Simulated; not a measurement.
# Tc of Zr2Ni (I4/mcm) from its phonons

Aim: the phonon-mediated transition temperature of Zr2Ni (I4/mcm) at ambient pressure, over a range of μ*. The cell shown first is a relaxed one, from steps not shown here.

Calculated with an electronic-structure code; DFT LDA, scalar-relativistic, plane waves, PAW; PAW set soft_1.

**Measured values to reproduce.**

For NiZr2 (bulk crystal), “Specific heat analyses on optical-phonon-derived uniaxial negative thermal expansion system TrZr2 (Tr = Fe and Co1-xNix)” (2024, arxiv:2406.18291) quotes earlier work: superconducting transition temperature (earlier experiment) 1.6 K.

This is a report of a sequence of runs, with most program output left out.

In doubt: the program doubts the meshes or the phonons of the coupling sums, which bears on λ, Tc and transport values.

**1. The cell after earlier relaxation steps**

It takes space group I4/mcm (No. 140, tetragonal). Conventional cell: a = 6.366 Å, b = 6.366 Å, c = 5.080 Å, α = 90.00°, β = 90.00°, γ = 90.00°. Zr has 4 Ni at 2.70 Å and 3 Zr at 2.93 to 2.98 Å nearest. Nearest to Ni lie 2 Ni at 2.54 Å and 8 Zr at 2.70 Å. Farther neighbours are not listed.

**2. Resistivity: q 2×2×2, k 6×6×6, scattering 8×8×8**

The run that gives the couplings also evaluates McMillan's and Allen and Dynes's formulas and, where asked, the Eliashberg equations, over a range of μ*.

File input.yaml:

```yaml
crystal:
  lattice:
    - [-3.1830163741, 3.1830163741, 2.5398883523]
    - [3.1830163741, -3.1830163741, 2.5398883523]
    - [3.1830163741, 3.1830163741, -2.5398883523]
  atoms:
    - { symbol: Zr, position: [0.6629681653, 0.1629681653, 0.8259363306] }
    - { symbol: Zr, position: [0.1629681653, 0.3370318347, 0.5] }
    - { symbol: Zr, position: [0.3370318347, 0.8370318347, 0.1740636694] }
    - { symbol: Zr, position: [0.8370318347, 0.6629681653, 0.5] }
    - { symbol: Ni, position: [0.25, 0.25, 0.0] }
    - { symbol: Ni, position: [0.75, 0.75, 0.0] }
kpoints:
  mp_grid: { grid: [6, 6, 6] }
hamiltonian:
  xc: lda
  pseudopotentials: { kind: paw, paw: { folder: soft_1 }, xc_functional: pbe }
scf:
  occupations: { method: methfessel_paxton, width: 0.2 }
output:
  eigenvalues: true
phonons:
  method: dfpt
  qmesh: [2, 2, 2]
  temperatures: { t_max: 1000, t_step: 50 }
  qpath:
    path:
      - [[0.0, 0.0, 0.0], [0.0, 0.0, 0.5], [-0.5, 0.5, 0.5], [0.0, 0.0, 0.0], [0.40918111, 0.40918111, -0.40918111]]
      - [[-0.40918111, 0.59081889, 0.40918111], [-0.5, 0.5, 0.5]]
      - [[0.0, 0.0, 0.5], [0.25, 0.25, 0.25], [0.0, 0.5, 0.0], [0.0, 0.0, 0.0]]
    npoints: 10
  electrical_resistivity:
    mesh: [8, 8, 8]
    temperatures: [20.0, 50.0, 80.0, 100.0, 150.0, 200.0, 273.0, 300.0, 400.0, 500.0, 600.0, 800.0]
  superconductivity: { mesh: [8, 8, 8] }
```

Started as:

```sh
$ dft run input.yaml --threads 8 --pin off --max-ram 20480MiB --backend cpu --events-out ev --progress --plain --runs-dir out
```

The job ended after 8.3 min (8 threads of Arm Neoverse V2, shared host; peak memory 7.3 GiB).

This run has no spin polarisation, although Ni can carry a moment.

This step gave:

- volume per atom: 17.16 Å³/atom
- metallic on mesh: yes
- gap on the k-mesh: 0 eV
- zero point energy: 0.1682 eV/cell
- share of imaginary modes in the plain interpolation between solved wavevectors: 0
- highest frequency, solved or plainly interpolated: 235.9 cm⁻¹
- Debye temperature (second moment): 293 K
- resistivity at 300 K: 65.85 μΩ cm, mean of the axes
- coupling constant λ: 0.6978
- density of states at the Fermi level: 3.189 states/eV a spin and cell
- log mean phonon energy ħω_log: 14.51 meV
- transport coupling constant λ_tr: 0.6967, 0.6967, 0.7254 (xx, yy, zz)
- Drude plasma energy: 3.458, 3.458, 3.282 eV (xx, yy, zz)
- resistivity times mean free path: 13.28, 13.28, 12.29 × 10⁻¹⁶ Ω m² (xx, yy, zz)
- second-moment phonon energy ħω₂: 16.91 meV

Transition temperatures:

```
  μ*  McMillan Tc (K)  Allen–Dynes Tc (K)  isotropic Fermi-surface Tc (K)  isotropic full bandwidth Tc (K)  anisotropic Fermi-surface Tc (K)  anisotropic full bandwidth Tc (K)  anisotropic narrow window Tc (K)
0.08              6.8                7.07                            6.71                             6.77                              7.08                                7.1                              7.09
 0.1             5.81                6.03                            5.59                             5.63                              5.96                               5.98                              5.97
0.12             4.89                5.05                            4.57                              4.6                              4.94                               4.95                              4.95
0.13             4.45                4.59                             4.1                             4.13                              4.47                               4.48                              4.47
0.14             4.03                4.15                            3.66                             3.68                              4.03                               4.03                              4.03
0.16             3.24                3.33                            2.87                             2.87                              3.22                               3.21                              3.22
 0.2             1.92                1.96                            1.61                             1.59                              1.92                                1.9                              1.92
```

**3. Electron–phonon run: scattering mesh 16×16×16**

The next rung changes the scattering mesh, which samples the Fermi surface.

Edit input.yaml of step 2 so:

```diff
@@ -32,4 +32,4 @@
   electrical_resistivity:
-    mesh: [8, 8, 8]
+    mesh: [16, 16, 16]
     temperatures: [20.0, 50.0, 80.0, 100.0, 150.0, 200.0, 273.0, 300.0, 400.0, 500.0, 600.0, 800.0]
-  superconductivity: { mesh: [8, 8, 8] }
+  superconductivity: { mesh: [16, 16, 16] }
```

The job ended after 12 min (8 threads; peak memory 11 GiB; 1.6 h of CPU time).

Numbers from this step:

```
resistivity at 300 K                 : 59.69 μΩ cm, mean of the axes
coupling constant λ                  : 0.7636
density of states at the Fermi level : 3.578 states/eV a spin and cell
log mean phonon energy ħω_log        : 14.21 meV
transport coupling constant λ_tr     : 0.7821, 0.7821, 0.7577 (xx, yy, zz)
Drude plasma energy                  : 3.748, 3.748, 3.49 eV (xx, yy, zz)
resistivity times mean free path     : 11.07, 11.07, 11.46 × 10⁻¹⁶ Ω m² (xx, yy, zz)
second-moment phonon energy ħω₂      : 16.75 meV
```

Transition temperatures:

```
  μ*  McMillan Tc (K)  Allen–Dynes Tc (K)  isotropic Fermi-surface Tc (K)  isotropic full bandwidth Tc (K)  anisotropic Fermi-surface Tc (K)  anisotropic full bandwidth Tc (K)  anisotropic narrow window Tc (K)
0.08             8.03                 8.4                            8.04                             8.13                              8.38                               8.49                              8.46
 0.1             7.01                7.31                            6.84                             6.94                              7.18                                7.3                              7.27
0.12             6.03                6.27                            5.73                             5.83                              6.08                               6.19                              6.17
0.13             5.57                5.77                            5.21                              5.3                              5.57                               5.67                              5.65
0.14             5.11                 5.3                            4.72                              4.8                              5.07                               5.16                              5.15
0.16             4.26                 4.4                            3.82                             3.87                              4.17                               4.23                              4.23
 0.2             2.75                2.83                            2.34                             2.32                              2.66                               2.65                              2.68
```

The Eliashberg function α²F has structure finer than the step of the table below, so its rows give means over 1 meV, whole bins alone (the curve runs from 0.114 to 29.2 meV). Peaks (meV: height): α²F 16.3: 0.617, 18.2: 0.342, 20.0: 0.479, 21.1: 0.475, 22.1: 0.411, 25.3: 0.471; α²F tr 16.3: 0.683, 21.1: 0.432, 22.1: 0.394, 25.3: 0.471.

Eliashberg function α²F against phonon energy; means over each step:

| phonon energy (meV) | α²F | α²F tr |
| --- | --- | --- |
| 1 | 9.1e-4 | 5.3e-4 |
| 2 | 0.00533 | 0.00404 |
| 3 | 0.0120 | 0.01000 |
| 4 | 0.0206 | 0.0177 |
| 5 | 0.0314 | 0.0282 |
| 6 | 0.0460 | 0.0421 |
| 7 | 0.0671 | 0.0633 |
| 8 | 0.0999 | 0.0989 |
| 9 | 0.126 | 0.129 |
| 10 | 0.154 | 0.166 |
| 11 | 0.201 | 0.222 |
| 12 | 0.213 | 0.244 |
| 13 | 0.290 | 0.325 |
| 14 | 0.311 | 0.337 |
| 15 | 0.424 | 0.446 |
| 16 | 0.509 | 0.550 |
| 17 | 0.432 | 0.460 |
| 18 | 0.269 | 0.263 |
| 19 | 0.276 | 0.270 |
| 20 | 0.436 | 0.384 |
| 21 | 0.415 | 0.373 |
| 22 | 0.366 | 0.337 |
| 23 | 0.129 | 0.126 |
| 24 | 0.249 | 0.263 |
| 25 | 0.365 | 0.372 |
| 26 | 0.313 | 0.316 |
| 27 | 0.0840 | 0.0765 |
| 28 | 0.0965 | 0.0798 |

The Eliashberg function α²F has structure finer than the step of the table below, so its rows give means over 1 meV, whole bins alone (the curve runs from 0.114 to 29.2 meV). Peaks (meV: height): α²F 16.3: 0.617, 18.2: 0.342, 20.0: 0.479, 21.1: 0.475, 22.1: 0.411, 25.3: 0.471; Zr 16.3: 0.549, 21.1: 0.358, 22.1: 0.316, 25.3: 0.209; Ni 18.2: 0.118, 20.0: 0.126, 25.3: 0.262, 28.2: 0.112.

Table of Eliashberg function α²F by phonon energy; means over each step:

```csv
phonon energy (meV),α²F,Zr,Ni
1,9.1e-4,7.0e-4,1.9e-4
2,0.00533,0.00409,0.00126
3,0.0120,0.00918,0.00284
4,0.0206,0.0158,0.00474
5,0.0314,0.0244,0.00702
6,0.0460,0.0361,0.00990
7,0.0671,0.0536,0.0135
8,0.0999,0.0823,0.0177
9,0.126,0.105,0.0217
10,0.154,0.128,0.0262
11,0.201,0.166,0.0352
12,0.213,0.174,0.0383
13,0.290,0.244,0.0463
14,0.311,0.267,0.0448
15,0.424,0.365,0.0592
16,0.509,0.449,0.0601
17,0.432,0.370,0.0624
18,0.269,0.193,0.0754
19,0.276,0.194,0.0814
20,0.436,0.327,0.108
21,0.415,0.314,0.100
22,0.366,0.277,0.0891
23,0.129,0.0626,0.0666
24,0.249,0.0972,0.152
25,0.365,0.160,0.204
26,0.313,0.149,0.164
27,0.0840,0.0224,0.0616
28,0.0965,0.00823,0.0883
```

Anisotropic full-bandwidth solution, weighted at the Fermi level. Gaps:

```csv
mu*,T (K),mean gap (meV),5 % (meV),95 % (meV),mean Z
0.1,1.83,1.13,0.893,1.35,1.71
0.1,3.65,1.08,0.853,1.29,1.71
0.1,5.48,0.882,0.692,1.04,1.72
0.1,6.57,0.599,0.47,0.707,1.72
0.13,1.42,0.862,0.66,1.04,1.72
0.13,2.83,0.824,0.63,0.997,1.72
0.13,4.25,0.669,0.51,0.809,1.72
0.13,5.1,0.454,0.346,0.547,1.72
0.16,1.06,0.631,0.467,0.776,1.72
0.16,2.11,0.603,0.445,0.741,1.72
0.16,3.17,0.488,0.36,0.6,1.72
0.16,3.81,0.33,0.243,0.407,1.73
```

The dTc/da2F by phonon energy:

```
phonon energy (meV)  dTc/da2F (K/meV)
                  1                 -
                  2              3.80
                  3              4.35
                  4              4.43
                  5              4.33
                  6              4.14
                  7              3.94
                  8              3.75
                  9              3.55
                 10              3.37
                 11              3.20
                 12              3.04
                 13              2.89
                 14              2.76
                 15              2.63
                 16              2.52
                 17              2.40
                 18              2.31
                 19              2.21
                 20              2.12
                 21              2.04
                 22              1.97
                 23              1.89
                 24              1.82
                 25              1.76
                 26              1.70
                 27              1.64
                 28              1.59
                 29              1.54
```

Share of the Fermi-level states against lambda of a state:

```
lambda of a state  share of the Fermi-level states
            0.304                                0
            0.352                           0.0127
            0.401                           0.0032
            0.450                           0.0064
            0.499                           0.0065
            0.547                           0.0134
            0.596                           0.0365
            0.645                           0.0612
            0.694                            0.108
            0.743                            0.267
            0.791                            0.266
            0.840                            0.107
            0.889                           0.0494
            0.938                           0.0202
            0.986                           0.0072
            1.040                           0.0076
            1.080                           0.0092
            1.130                           0.0018
            1.180                           0.0027
            1.230                           0.0035
            1.280                            0.007
            1.330                           0.0024
            1.380                                0
            1.430                            0.001
```

**4. Outcome**

| Quantity | Value |
| --- | --- |
| meshes | q 2×2×2, k 6×6×6, scattering 16×16×16 |
| coupling constant λ | 0.764 |
| log mean phonon energy ħω_log | 14.2 meV |
| Allen–Dynes Tc at μ* = 0.1 | 7.31 K |
| Allen–Dynes Tc at μ* = 0.13 | 5.77 K |
| anisotropic Eliashberg Tc at μ* = 0.1 | 7.3 K |
| anisotropic Eliashberg Tc at μ* = 0.13 | 5.67 K |

**Reading.** In the last run (LDA, q 2×2×2, k 6×6×6, scattering 16×16×16), with λ = 0.76 and ħω_log = 14.2 meV, Tc at μ* = 0.13 is 5.6 K by McMillan's formula, 5.8 K by Allen and Dynes's and 5.7 K by the anisotropic Eliashberg equations. Raising μ* from 0.10 to 0.16 lowers the Allen–Dynes value from 7.3 to 4.4 K. The mean gap at a quarter of Tc gives 2Δ/k_B Tc = 3.53, against 3.53 in weak-coupling theory. The gap spreads from 0.66 to 1.0 meV over nine tenths of the Fermi surface. By the run's own test λ is not converged in the fine mesh: it moves by 9 % between the two finest. The run's transport test calls it not converged in the mesh; ρ(300 K) moves by 16 % in the component that moves most. λ of these runs moves by 3 to 9 % between their two finest meshes, and Tc by more, so small gaps between the runs or to the measured value rank nothing. In 2 of the runs shown, the last among them, the interpolated phonons dip below zero somewhere, which the program warns of. The runs are not spin-polarised; where the real material orders magnetically, these values do not describe it. These meshes are coarse. Over the runs, λ takes the values 0.698 and 0.764, in the order shown. μ* is a typed number, phonons are harmonic, and spin fluctuations are left out; at μ* = 0.13 McMillan's formula turns 1 % in λ into about 2.5 % in Tc.

Computed beside measured:

```
                                                   quantity  measured  Allen–Dynes, LDA, q 2×2×2, fine 8×8×8  Eliashberg, LDA, q 2×2×2, fine 8×8×8  Allen–Dynes, LDA, q 2×2×2, fine 16×16×16  Eliashberg, LDA, q 2×2×2, fine 16×16×16
superconducting transition temperature (μ* = 0.13) (kelvin)       1.6                        4.59 (+186.9 %)                       4.48 (+180.0 %)                           5.77 (+260.6 %)                          5.67 (+254.4 %)
```

Measured values from arxiv:2406.18291 (2024).

Verdict: For the superconducting transition temperature, of the levels listed nearest comes Eliashberg, LDA, q 2×2×2, fine 8×8×8 (+180.0 %) and farthest Allen–Dynes, LDA, q 2×2×2, fine 16×16×16 (+260.6 %). The magnetic state of these runs (no moments) need not be that of the sample, so the match is not graded. Limits of convergence are named above.

[Logs are printed without paths, hosts, clocks, repeated set-up lines and the standing remarks that a program may print on its own settings, such as how far it seeks lower states.]

[Hosts, paths, dates, database ids (printed as entryN), source tags and the programs' standing remarks are cut or masked in the printed files.]
